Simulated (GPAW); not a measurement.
Consider K (Fm-3m).

```xyz
1
Lattice="0.0000 3.3919 3.3919 3.3919 0.0000 3.3919 3.3919 3.3919 0.0000" Properties=species:S:1:pos:R:3 pbc="T T T"
K     0.0000    0.0000    0.0000
```

Absorber: atom 1, with 12 K at 4.80 Å (cuboctahedral, site symmetry m-3m). Method: GPAW, LDA, excited-electron core hole (neutral cell), 4-atom cell with 6.8 Å between holes, 3×3×3 k points, dipole transitions, Gaussian full width 0.9 eV up to 4 eV, rising linearly to 3.5 eV at 25 eV.

This is not the structure that K takes at ambient pressure and room temperature (bcc); it is a model or a phase of other conditions.

Predict the near-edge structure at the K K edge.

Main maxima up to 30 eV above the zero (height): 1.2 eV (1.65), 4.2 eV (1.16), 6.5 eV (2.01), 13.2 eV (1.41), 19.6 eV (0.94) and 27.9 eV (1.15). A K edge sees empty p states on the absorber. The total-energy difference is 3612.43 eV. One term is added: -19.73 eV, since the hole is spin-paired here and a spin-polarised one costs that much less in the free atom (computed apart). The photon energy is then 3592.70 eV. The tabulated edge of the element is 3608.4 eV. The functional leaves an error in such absolute values: in the free atom LDA prices this hole 11.1 eV below PBE (computed apart), and PBE is itself good to a few eV.

The K K spectrum (energy from the lowest empty level; intensity scaled to a mean of 1 over the first 20 eV):

| E (eV) | intensity |
| --- | --- |
| -2.0 | 0.00 |
| -1.4 | 0.00 |
| -0.8 | 0.04 |
| -0.2 | 0.31 |
| 0.4 | 0.67 |
| 1.0 | 1.47 |
| 1.6 | 1.25 |
| 2.2 | 0.41 |
| 2.8 | 0.34 |
| 3.4 | 0.49 |
| 4.0 | 1.12 |
| 4.6 | 1.04 |
| 5.2 | 1.33 |
| 5.8 | 1.75 |
| 6.4 | 2.01 |
| 7.0 | 1.76 |
| 7.6 | 1.20 |
| 8.2 | 0.85 |
| 8.8 | 0.58 |
| 9.4 | 0.32 |
| 10.0 | 0.26 |
| 10.6 | 0.44 |
| 11.2 | 0.67 |
| 11.8 | 0.92 |
| 12.4 | 1.21 |
| 13.0 | 1.40 |
| 13.6 | 1.36 |
| 14.2 | 1.22 |
| 14.8 | 1.13 |
| 15.4 | 1.10 |
| 16.0 | 1.09 |
| 16.6 | 1.05 |
| 17.2 | 0.97 |
| 17.8 | 0.90 |
| 18.4 | 0.89 |
| 19.0 | 0.92 |
| 19.6 | 0.94 |
| 20.2 | 0.92 |
| 20.8 | 0.88 |
| 21.4 | 0.86 |
| 22.0 | 0.87 |
| 22.6 | 0.89 |
| 23.2 | 0.89 |
| 23.8 | 0.87 |
| 24.4 | 0.85 |
| 25.0 | 0.87 |
| 25.6 | 0.92 |
| 26.2 | 1.00 |
| 26.8 | 1.08 |
| 27.4 | 1.14 |
| 28.0 | 1.15 |
| 28.6 | 1.13 |
| 29.2 | 1.06 |
| 29.8 | 0.97 |
| 30.4 | 0.87 |
| 31.0 | 0.79 |
| 31.6 | 0.73 |

The mesh is coarse (0.31 Å⁻¹ between points), so small maxima may be mesh ripples. The structure is a computed Materials Project entry and may be a hypothetical form.

Wall times of the underlying runs (GPAW, LDA, K, cutoff 430 eV), all on 2 MPI ranks of Arm Neoverse V2, shared host:

| run | atoms | k-mesh | spectrum's k-mesh | empty bands | core hole | wall time |
| --- | --- | --- | --- | --- | --- | --- |
| SCF | 1 | 6×6×6 | – | – | – | 5.3 s |
| core-level spectrum | 4 | 3×3×3 | 3×3×3 | 188 | XCH | 75 s |

[Banner, clock and machine lines of the logs are left out without a mark of their own.]

[Logs are printed without paths, hosts, clocks, repeated set-up lines and the standing remarks that a program may print on its own settings, such as how far it seeks lower states.]

[Hosts, paths, dates, database ids (printed as entryN), source tags and the programs' standing remarks are cut or masked in the printed files.]

[Lists of maxima count a maximum above −3 eV only where it reaches 4 % of the highest in the window and stands out from its surroundings by 2 % of it (1.5 % where it reaches 55 %); shoulders and weaker maxima are passed over, and of the rest the first, up to two pre-edge ones and the few strongest are named.]
